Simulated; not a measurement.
# ZnO (P6_3mc): Na_i (void), q = +1

One charge state (+1) of a interstitial in ZnO (P6_3mc), run in a cell of 72 host atoms with 1 Na put in.

Calculated with an electronic-structure code; plane-wave PAW DFT, r2SCAN; relaxation and single points of a defect supercell at fixed charge in a uniform background.

**1. Set-up**

The cell holds 73 atoms: 36 Zn, 36 O and 1 Na. Its edges and angles: a = 9.705 Å, b = 9.705 Å, c = 10.424 Å, α = 90.0°, β = 90.0°, γ = 120.0°. It derives from ZnO (space group P6_3mc). Nearest the centre at fractional (0.667, 0.667, 0.095): Na73 at 0.00 Å, O68 at 2.11 Å, O60 at 2.11 Å, Zn66 at 2.11 Å, O36 at 2.11 Å, Zn58 at 2.11 Å, Zn34 at 2.11 Å, Zn65 at 2.47 Å. The cell carries charge +1.

Coordinates:

```xyz
73
Lattice="9.7047 0.0000 0.0000 -4.8523 8.4045 0.0000 0.0000 0.0000 10.4244" Properties=species:S:1:pos:R:3 pbc="T T T"
Zn    1.6174    0.9338    2.6083
Zn    0.0000    1.8677    0.0022
O     1.6174    0.9338    4.5862
O     0.0000    1.8677    1.9801
Zn    1.6174    0.9338    7.8205
Zn    0.0000    1.8677    5.2144
O     1.6174    0.9338    9.7984
O     0.0000    1.8677    7.1923
Zn    0.0000    3.7353    2.6083
Zn   -1.6174    4.6692    0.0022
O     0.0000    3.7353    4.5862
O    -1.6174    4.6692    1.9801
Zn    0.0000    3.7353    7.8205
Zn   -1.6174    4.6692    5.2144
O     0.0000    3.7353    9.7984
O    -1.6174    4.6692    7.1923
Zn   -1.6174    6.5368    2.6083
Zn   -3.2349    7.4707    0.0022
O    -1.6174    6.5368    4.5862
O    -3.2349    7.4707    1.9801
Zn   -1.6174    6.5368    7.8205
Zn   -3.2349    7.4707    5.2144
O    -1.6174    6.5368    9.7984
O    -3.2349    7.4707    7.1923
Zn    4.8523    0.9338    2.6083
Zn    3.2349    1.8677    0.0022
O     4.8523    0.9338    4.5862
O     3.2349    1.8677    1.9801
Zn    4.8523    0.9338    7.8205
Zn    3.2349    1.8677    5.2144
O     4.8523    0.9338    9.7984
O     3.2349    1.8677    7.1923
Zn    3.2349    3.7353    2.6083
Zn    1.6174    4.6692    0.0022
O     3.2349    3.7353    4.5862
O     1.6174    4.6692    1.9801
Zn    3.2349    3.7353    7.8205
Zn    1.6174    4.6692    5.2144
O     3.2349    3.7353    9.7984
O     1.6174    4.6692    7.1923
Zn    1.6174    6.5368    2.6083
Zn    0.0000    7.4707    0.0022
O     1.6174    6.5368    4.5862
O     0.0000    7.4707    1.9801
Zn    1.6174    6.5368    7.8205
Zn    0.0000    7.4707    5.2144
O     1.6174    6.5368    9.7984
O     0.0000    7.4707    7.1923
Zn    8.0872    0.9338    2.6083
Zn    6.4698    1.8677    0.0022
O     8.0872    0.9338    4.5862
O     6.4698    1.8677    1.9801
Zn    8.0872    0.9338    7.8205
Zn    6.4698    1.8677    5.2144
O     8.0872    0.9338    9.7984
O     6.4698    1.8677    7.1923
Zn    6.4698    3.7353    2.6083
Zn    4.8523    4.6692    0.0022
O     6.4698    3.7353    4.5862
O     4.8523    4.6692    1.9801
Zn    6.4698    3.7353    7.8205
Zn    4.8523    4.6692    5.2144
O     6.4698    3.7353    9.7984
O     4.8523    4.6692    7.1923
Zn    4.8523    6.5368    2.6083
Zn    3.2349    7.4707    0.0022
O     4.8523    6.5368    4.5862
O     3.2349    7.4707    1.9801
Zn    4.8523    6.5368    7.8205
Zn    3.2349    7.4707    5.2144
O     4.8523    6.5368    9.7984
O     3.2349    7.4707    7.1923
Na    3.2349    5.6030    0.9911
```

Known beforehand: the electronic dielectric constant, (5.30, 5.30, 5.34), and the static one, (10.07, 10.07, 10.93), from a response run on this crystal (DFPT, PBEsol) at that run's own cell.

The cell's shortest repeat is 9.7 Å.

**2. Relaxation, r2SCAN**

Each atom starts 0.05 Å or so off its site in a random direction: a symmetric start keeps its symmetry, and would miss off-centre moves and Jahn–Teller distortions. Forces are taken at one point at (¼, ¼, ¼). The cell holds 1 electron fewer than the neutral one, with a uniform background that keeps it neutral on the whole.

File qp1.relax/input.yaml:

```yaml
crystal:
  lattice:
    - [3.23489549, 0.0, 0.0]
    - [-1.61744775, 2.80150168, 0.0]
    - [0.0, 0.0, 5.2122085]
  atoms:
    - { symbol: Zn, position: [0.66666667, 0.33333333, 0.50041752] }
    - { symbol: Zn, position: [0.33333333, 0.66666667, 0.00041752] }
    - { symbol: O, position: [0.66666667, 0.33333333, 0.87989248] }
    - { symbol: O, position: [0.33333333, 0.66666667, 0.37989248] }
  supercell: [3, 3, 2]
  defects:
    - { interstitial: { symbol: Na, position: [0.666667, 0.666667, 0.095078] } }
total_charge: 1
basis:
  ecutwfc: 500
  xc_grid: 2
hamiltonian:
  xc: r2scan
  pseudopotentials: { kind: paw, paw: { folder: soft_1 } }
kpoints:
  mp_grid: { grid: [1, 1, 1], shift: [0.25, 0.25, 0.25] }
scf:
  occupations: { method: fixed }
  max_iter: 100
output:
  forces: true
  charged_corrections: { epsilon: [5.3, 5.3, 5.34], static_epsilon: [10.07, 10.07, 10.93] }
relax:
  f_tol: 0.02
  max_steps: 80
  random_displacement: { amplitude: 0.05, seed: 575 }
checkpoint:
  write: "../qp1.relax.run"
  compress: false
  write_wavefunctions: true
  write_every: 100000
```

Run with:

```
$ dft run input.yaml --threads 8 --pin off --max-ram 15073MiB --backend cpu --events-out ev --progress --plain --runs-dir out
```

Numbers of over 12 decimals in the logs are rounded to 6 here.

The program printed:

```text
[... repeated set-up lines and file paths are left out, and long positions are rounded to six places ...]
Engine: dft, aarch64-unknown-linux-gnu
Pseudopotentials: kind: paw
Pseudopotential: Zn, paw, valence charge 12, recommended cutoff 500 eV (meta_gga), soft_1/Zn.paw
Pseudopotential: O, paw, valence charge 6, recommended cutoff 500 eV (meta_gga), soft_1/O.paw
Pseudopotential: Na, paw, valence charge 9, recommended cutoff 500 eV (meta_gga), soft_1/Na.paw
Functional definition: r2SCAN
  parameter k0 = 0.174
  parameter k1 = 0.065
  parameter a1 = 4.9479
  exchange = r2scan_x(k0 = k0, k1 = k1, a1 = a1)
  correlation = r2scan_c
Crystal: 73 atoms, lattice volume = 850.248 Å³
Basis set: ecut = 500 eV, 21561 PW (Γ), exchange–correlation on 144×144×160 points (8 copies of the dense FFT grid, shifted against one another)
Bands: 401, of which v1, the nominal top of the filled ones, is band 328 counted from 1 (327 counted from 0)
Symmetry: 1 space group operations
k-points: 1
Non-local potential: Zn, projectors of the file, l = 0: 2, l = 1: 2, l = 2: 3, l = 3: 1
Non-local potential: O, projectors of the file, l = 0: 2, l = 1: 2, l = 2: 1
Non-local potential: Na, projectors of the file, l = 0: 3, l = 1: 2, l = 2: 1
PAW form: soft (Blöchl's): semilocal exchange-correlation on the pseudo side does not see the compensation charge
PAW frozen core: Zn, regenerated for the run's functional (the file was generated under x = pbe(κ = 0.804, μ = 0.219515), c = pbe(β = 0.066725))
PAW frozen core: O, regenerated for the run's functional (the file was generated under x = pbe(κ = 0.804, μ = 0.219515), c = pbe(β = 0.066725))
PAW frozen core: Na, regenerated for the run's functional (the file was generated under x = pbe(κ = 0.804, μ = 0.219515), c = pbe(β = 0.066725))
PAW one-centre angular grid: Zn, 590 points (default); XC on 160 Gauss nodes
PAW one-centre angular grid: O, 302 points (default); XC on 160 Gauss nodes
PAW one-centre angular grid: Na, 302 points (default); XC on 317 of its mesh's 2451 points in the sphere
Initial density: superposition of atomic densities (chi_scale 0.1, normalization cell, long waves kept (reshape's long-wave potential 0.31 eV rms))
Initial wavefunctions: pseudopotential atomic-orbital guess
Functional: x = r2scan, c = r2scan; τ floored in thin density (d = 2e-4 eV/Å³)
SCF iter   1: F=—  HF=-141733.918469 eV  |F-HF|=—  |Δ(HF+E_count)|=         —  Δρ=1.31e-1  dr2=7.97e1  dr2_τ=1.52e0  ethr=3.10e-3  ⟨swp⟩=4.0  Hψ=1451  notcnv=0  defer=71
preconditioner: auto → Resta (q_TF=auto, 2.613 Å⁻¹)  ε∞=5.6  [insulator: Δε(μ)=2.790 eV  Ē_g=15.182 eV  n_scr=242 (ndim 8)  ℏωp=32.6 eV  f_vac=0.000  ε∞_Penn≈5.6]
SCF iter   2: F=—  HF=-141713.029938 eV  |F-HF|=—  |Δ(HF+E_count)|=    2.09e1  Δρ=3.17e-2  dr2=8.55e0  dr2_τ=3.50e-1  ethr=3.10e-3  ⟨swp⟩=3.0  Hψ=772  notcnv=0  defer=71
SCF iter   3: F=—  HF=-141711.775155 eV  |F-HF|=—  |Δ(HF+E_count)|=    1.25e0  Δρ=2.20e-2  dr2=3.77e0  dr2_τ=7.40e-2  ethr=1.30e-3  ⟨swp⟩=2.0  Hψ=732  notcnv=0  defer=69
SCF iter   4: F=—  HF=-141711.640462 eV  |F-HF|=—  |Δ(HF+E_count)|=   1.35e-1  Δρ=8.99e-3  dr2=3.83e-1  dr2_τ=1.25e-2  ethr=5.75e-4  ⟨swp⟩=3.0  Hψ=627  notcnv=0  defer=71
SCF iter   5: F=—  HF=-141711.860621 eV  |F-HF|=—  |Δ(HF+E_count)|=   2.20e-1  Δρ=4.00e-3  dr2=1.18e-1  dr2_τ=7.11e-3  ethr=5.83e-5  ⟨swp⟩=2.0  Hψ=767  notcnv=0  defer=71
SCF iter   6: F=—  HF=-141711.825262 eV  |F-HF|=—  |Δ(HF+E_count)|=   3.54e-2  Δρ=1.50e-3  dr2=9.61e-3  dr2_τ=1.80e-4  ethr=1.80e-5  ⟨swp⟩=2.0  Hψ=664  notcnv=0  defer=71
SCF iter   7: F=—  HF=-141711.830358 eV  |F-HF|=—  |Δ(HF+E_count)|=   5.10e-3  Δρ=4.71e-4  dr2=1.24e-3  dr2_τ=6.13e-5  ethr=1.46e-6  ⟨swp⟩=2.0  Hψ=664  notcnv=0  defer=71
SCF iter   8: F=—  HF=-141711.830507 eV  |F-HF|=—  |Δ(HF+E_count)|=   1.49e-4  Δρ=2.82e-4  dr2=3.52e-4  dr2_τ=1.39e-5  ethr=1.89e-7  ⟨swp⟩=2.0  Hψ=662  notcnv=0  defer=71
SCF iter   9: F=—  HF=-141711.830379 eV  |F-HF|=—  |Δ(HF+E_count)|=   1.28e-4  Δρ=8.63e-5  dr2=4.29e-5  dr2_τ=1.87e-6  ethr=5.37e-8  ⟨swp⟩=2.0  Hψ=661  notcnv=0  defer=71
SCF iter  10: F=—  HF=-141711.830381 eV  |F-HF|=—  |Δ(HF+E_count)|=   1.77e-6  Δρ=4.78e-5  dr2=1.35e-5  dr2_τ=1.44e-6  ethr=1.52e-9  ⟨swp⟩=4.0  Hψ=1385  notcnv=0
SCF iter  11: F=-141711.830378 eV  HF=-141711.830379 eV  |F-HF|=1.30e-6  |Δ(HF+E_count)|=   1.69e-6  Δρ=1.78e-5  dr2=1.45e-6  dr2_τ=7.73e-8  ethr=1.52e-9  ⟨swp⟩=4.0  Hψ=1305  notcnv=0
SCF 1 converged in 11 iterations: F = -141711.830378 eV  dr2 = 1.45e-6
  greatest PAW one-centre occupation: 1.002 electrons in one spin orbital (limit 2), on the Na atom at site 72 (counted from 0), in its partial waves of l = 0
relax step   1: F+E_penalty+E_count = -141711.83037781 eV  Δ(F+E_penalty+E_count) = +0.000e0 eV  max|allowed force component| = 3.484e0 eV/Å  Δτ_max = 0.0000 Å  (11 SCF iters, dr2 threshold 1.00e-5 eV, accepted)
[... the SCF cycles and remarks between the steps are left out from here to the last step ...]
relax step   2: F+E_penalty+E_count = -141713.42993948 eV  Δ(F+E_penalty+E_count) = -1.600e0 eV  max|allowed force component| = 2.092e0 eV/Å  Δτ_max = 0.0984 Å  (6 SCF iters, dr2 threshold 1.00e-4 eV, accepted)
relax step   3: F+E_penalty+E_count = -141714.41739123 eV  Δ(F+E_penalty+E_count) = -9.875e-1 eV  max|allowed force component| = 2.215e-1 eV/Å  Δτ_max = 0.1690 Å  (7 SCF iters, dr2 threshold 1.00e-4 eV, accepted)
relax step   4: F+E_penalty+E_count = -141714.43069936 eV  Δ(F+E_penalty+E_count) = -1.331e-2 eV  max|allowed force component| = 6.449e-2 eV/Å  Δτ_max = 0.0317 Å  (7 SCF iters, dr2 threshold 3.07e-6 eV, accepted)
SCF iter   1: F=—  HF=-141714.428543 eV  |F-HF|=—  |Δ(HF+E_count)|=         —  Δρ=6.24e-4  dr2=1.67e-3  dr2_τ=6.78e-3  ethr=2.52e-6  ⟨swp⟩=5.0  Hψ=911  notcnv=0  defer=71
SCF iter   2: F=—  HF=-141714.430462 eV  |F-HF|=—  |Δ(HF+E_count)|=   1.92e-3  Δρ=3.36e-4  dr2=4.32e-4  dr2_τ=2.15e-5  ethr=2.55e-7  ⟨swp⟩=2.0  Hψ=768  notcnv=0  defer=71
SCF iter   3: F=—  HF=-141714.430439 eV  |F-HF|=—  |Δ(HF+E_count)|=   2.29e-5  Δρ=9.46e-5  dr2=6.70e-5  dr2_τ=8.12e-6  ethr=6.58e-8  ⟨swp⟩=2.0  Hψ=657  notcnv=0  defer=67
SCF iter   4: F=—  HF=-141714.431118 eV  |F-HF|=—  |Δ(HF+E_count)|=   6.80e-4  Δρ=2.31e-5  dr2=5.22e-6  dr2_τ=5.83e-7  ethr=1.02e-8  ⟨swp⟩=2.0  Hψ=662  notcnv=0  defer=67
SCF iter   5: F=—  HF=-141714.431119 eV  |F-HF|=—  |Δ(HF+E_count)|=   2.62e-7  Δρ=1.04e-5  dr2=1.18e-6  dr2_τ=4.47e-8  ethr=7.95e-10  ⟨swp⟩=2.0  Hψ=662  notcnv=0  defer=67
SCF iter   6: F=—  HF=-141714.431119 eV  |F-HF|=—  |Δ(HF+E_count)|=   7.23e-8  Δρ=8.09e-6  dr2=3.63e-7  dr2_τ=1.08e-8  ethr=1.80e-10  ⟨swp⟩=2.0  Hψ=662  notcnv=0  defer=67
SCF iter   7: F=-141714.431119 eV  HF=-141714.431119 eV  |F-HF|=1.92e-9  |Δ(HF+E_count)|=   1.94e-7  Δρ=1.76e-6  dr2=2.06e-8  dr2_τ=1.57e-9  ethr=1.52e-11  ⟨swp⟩=2.0  Hψ=1392  notcnv=0
SCF 5 converged in 7 iterations: F = -141714.431119 eV  dr2 = 2.06e-8
relax step   5: F+E_penalty+E_count = -141714.43111859 eV  Δ(F+E_penalty+E_count) = -4.192e-4 eV  max|allowed force component| = 6.708e-3 eV/Å  Δτ_max = 0.0093 Å  (7 SCF iters, accepted)
NSCF: frozen V_eff on 1 k-points
the band table was solved once a step of the walk had ended and its energy, with any forces and stress, was formed, with the checks that follow a solve (1532 applications of the Hamiltonian). They found nothing against the state; [...]
iter 1 solved again at ethr=3.14e-12 eV; its pass at ethr=3.10e-3 eV (dr2=2.06e-8 eV) is discarded
SCF iter   1: F=—  HF=-141714.431119 eV  |F-HF|=—  |Δ(HF+E_count)|=         —  Δρ=1.76e-6  dr2=2.06e-8  dr2_τ=1.57e-9  ethr=3.14e-12  ⟨swp⟩=3.0  Hψ=1505  notcnv=0
SCF iter   2: F=-141714.431119 eV  HF=-141714.431119 eV  |F-HF|=5.82e-11  |Δ(HF+E_count)|=   5.01e-9  Δρ=1.02e-6  dr2=9.47e-9  dr2_τ=4.86e-10  ethr=3.14e-12  ⟨swp⟩=3.0  Hψ=893  notcnv=0
SCF 6 converged in 2 iterations: F = -141714.431119 eV  dr2 = 9.47e-9
NSCF: frozen V_eff on 1 k-points
the band table was solved once a step of the walk had ended and its energy, with any forces and stress, was formed, with the checks that follow a solve (1130 applications of the Hamiltonian). They found nothing against the state; [...]
SCF converged after 2 iterations
Free energy (F): -141714.431119 eV
Harris-Foulkes:  -141714.431119 eV  (|F-HF|=5.82e-11)
Internal energy: -141714.431119 eV  (E = F + TS)
E sigma→0 (E₀):  -141714.431119 eV
Fermi energy:    6.873747 eV
--- Per-component energies (eV) ---
  E_band       = 765.440383
  E_kinetic    = 11450.661265
  E_local      = -80908.050522  (includes V_loc(G=0)·N_el)
  E_nonlocal   = 32087.286441
  E_hartree    = 30455.062960
  E_xc         = -5075.485424
  E_vxc        = -5531.249200  (∫ρ·V_xc dr)
  E_paw        = -75299.188180  (= ΣΔE_a)
  E_vpaw       = -17569.975229  (= ΣTr[D̂ρ^β])
  E_aug_tail   = 0.011767  (compensation charges beyond the density's cutoff)
  E_vtau       = 326.631085  (kinetic-family band-sum trace: ∫τ·v_τ [+ j·A + Jᵃ·Aᵃ] dr)
  E_ewald      = -54416.979070
  E_core_change = -7.750355  (= ΣΔE_core)
  E_smearing   = -0.000000  (= −TS)
  E_closure    = -0.000000  (closes the sum)
  E_deformation_potential = 14.398295  (in the stress; not in F)
  Σ components = -141714.431119   (vs F -141714.431119, Δ=0.00e0)
--- Forces (eV/Å), atoms counted from 1 ---
  atom   1  Zn    -0.00007762     0.00055204    -0.00222055
  atom   2  Zn    -0.00458810     0.00302494     0.00025733
  [... 30 atoms left out ...]
  atom  33  Zn     0.00064257     0.00334493    -0.00248394
  atom  34  Zn    -0.00358620    -0.00030091    -0.00116624
  [... 1 atom left out ...]
  atom  36  O     -0.00102659    -0.00159984     0.00144224
  [... 4 atoms left out ...]
  atom  41  Zn     0.00451293    -0.00155050    -0.00158552
  [... 16 atoms left out ...]
  atom  58  Zn     0.00013253    -0.00032712     0.00045246
  [... 1 atom left out ...]
  atom  60  O      0.00017888    -0.00063326    -0.00049828
  [... 4 atoms left out ...]
  atom  65  Zn    -0.00276187     0.00044632    -0.00337938
  atom  66  Zn    -0.00073909     0.00367988     0.00008953
  [... 1 atom left out ...]
  atom  68  O     -0.00029830     0.00138635     0.00073822
  [... 4 atoms left out ...]
  atom  73  Na     0.00093321    -0.00032773     0.00132973
  max |Σ_I F_I| component: 1.78e-3 eV/Å
--- Charged-cell corrections in eV (Makov–Payne, q = +1.000 e, ε = [10.070, 10.070, 10.930]) ---
  F (periodic)     = -141714.431119  (uncorrected; the corrections below are reported, never added to it)
  E_corr1          = +0.209311  (monopole, q²α_M/2ε̄L, of the cell on which ε is isotropic)
  F Makov-Payne    = -141714.221807  (F + E_corr1; no measured alignment; for a localised charge, not one spread in a band: unchecked)
  no potential alignment in this run, which stands beside a crystal: run the host's input off dft write-host-input, and read the two finished runs by dft place-levels (neither reads a slab, a wire or a sheet, whose cell leaves a vacuum)
--- Band table (eV) ---
  k-point 0: bands = ["-45.4972", "-16.0831", "-16.0830", "-16.0367", [... 393 left out ...] "17.8962", "17.9236", "17.9939", "18.0602"]
--- Relaxed structure (5 steps of the walk, 5 accepted, 0 SCFs on fresh bases) ---
  F+E_penalty+E_count = -141714.43111859 eV   max|allowed force component| = 6.708e-3 eV/Å
  atoms:
    - { symbol: Zn, position: [0.222744, 0.110724, 0.250755] }
    - { symbol: Zn, position: [0.112362, 0.221111, 0.001946] }
    [... 30 atoms left out ...]
    - { symbol: Zn, position: [0.551358, 0.435097, 0.258320] }
    - { symbol: Zn, position: [0.417786, 0.542412, -0.011973] }
    [... 1 atom left out ...]
    - { symbol: O, position: [0.444377, 0.555396, 0.187969] }
    [... 4 atoms left out ...]
    - { symbol: Zn, position: [0.551267, 0.782242, 0.258299] }
    [... 16 atoms left out ...]
    - { symbol: Zn, position: [0.791119, 0.542328, -0.012467] }
    [... 1 atom left out ...]
    - { symbol: O, position: [0.778143, 0.555297, 0.187828] }
    [... 4 atoms left out ...]
    - { symbol: Zn, position: [0.898380, 0.782036, 0.258347] }
    - { symbol: Zn, position: [0.791096, 0.915770, -0.012001] }
    [... 1 atom left out ...]
    - { symbol: O, position: [0.778168, 0.889138, 0.187967] }
    [... 4 atoms left out ...]
    - { symbol: Na, position: [0.666897, 0.666653, 0.088140] }
```

Elapsed: 1.9 min, on 8 threads of Arm Neoverse V2, shared host; peak memory 2.9 GiB.

The steps of the relaxation:

| step | energy less that of the first step (eV) | largest force component (eV/Å) |
| --- | --- | --- |
| 1 | 0.0000 | 3.4842 |
| 2 | -1.5996 | 2.0923 |
| 3 | -2.5870 | 0.2215 |
| 4 | -2.6003 | 0.0645 |
| 5 | -2.6007 | 0.0067 |

The atoms that moved most (Å, from the sites as typed, ahead of the random displacement, the mean shift of all atoms taken out):

| atom | dx | dy | dz | length |
| --- | --- | --- | --- | --- |
| Zn66 | -0.003 | 0.226 | -0.126 | 0.258 |
| Zn34 | -0.196 | -0.111 | -0.126 | 0.258 |
| Zn58 | 0.192 | -0.111 | -0.131 | 0.258 |
| O55 | 0.000 | 0.125 | -0.079 | 0.148 |
| O15 | -0.108 | -0.063 | -0.079 | 0.148 |
| O63 | 0.106 | -0.061 | -0.080 | 0.146 |
| Zn33 | 0.003 | -0.079 | 0.086 | 0.117 |
| Zn65 | 0.070 | 0.036 | 0.086 | 0.117 |

The largest force component ends at 0.0067 eV/Å, within the tolerance of 0.02 eV/Å. The energy fell by 2.60 eV, counted from the randomly displaced start.

Neighbours of Na73 at the end:

| atom | distance (Å) |
| --- | --- |
| O68 | 2.140 |
| O60 | 2.140 |
| O36 | 2.140 |
| Zn58 | 2.337 |
| Zn34 | 2.339 |
| Zn66 | 2.340 |
| O71 | 2.347 |
| O39 | 2.348 |
| O47 | 2.350 |

(Part 1 of 2 ends here.)

[Logs are printed without paths, hosts, clocks, repeated set-up lines and the standing remarks that a program may print on its own settings, such as how far it seeks lower states.]

[Hosts, paths, dates, database ids (printed as entryN), source tags and the programs' standing remarks are cut or masked in the printed files.]

[A defect's name tells the site on which it was built; relaxed atoms can leave that site.]

[For some hosts the program warned that the k-mesh of the response run may be too coarse for force constants and the static dielectric constant; such warnings are not shown here.]
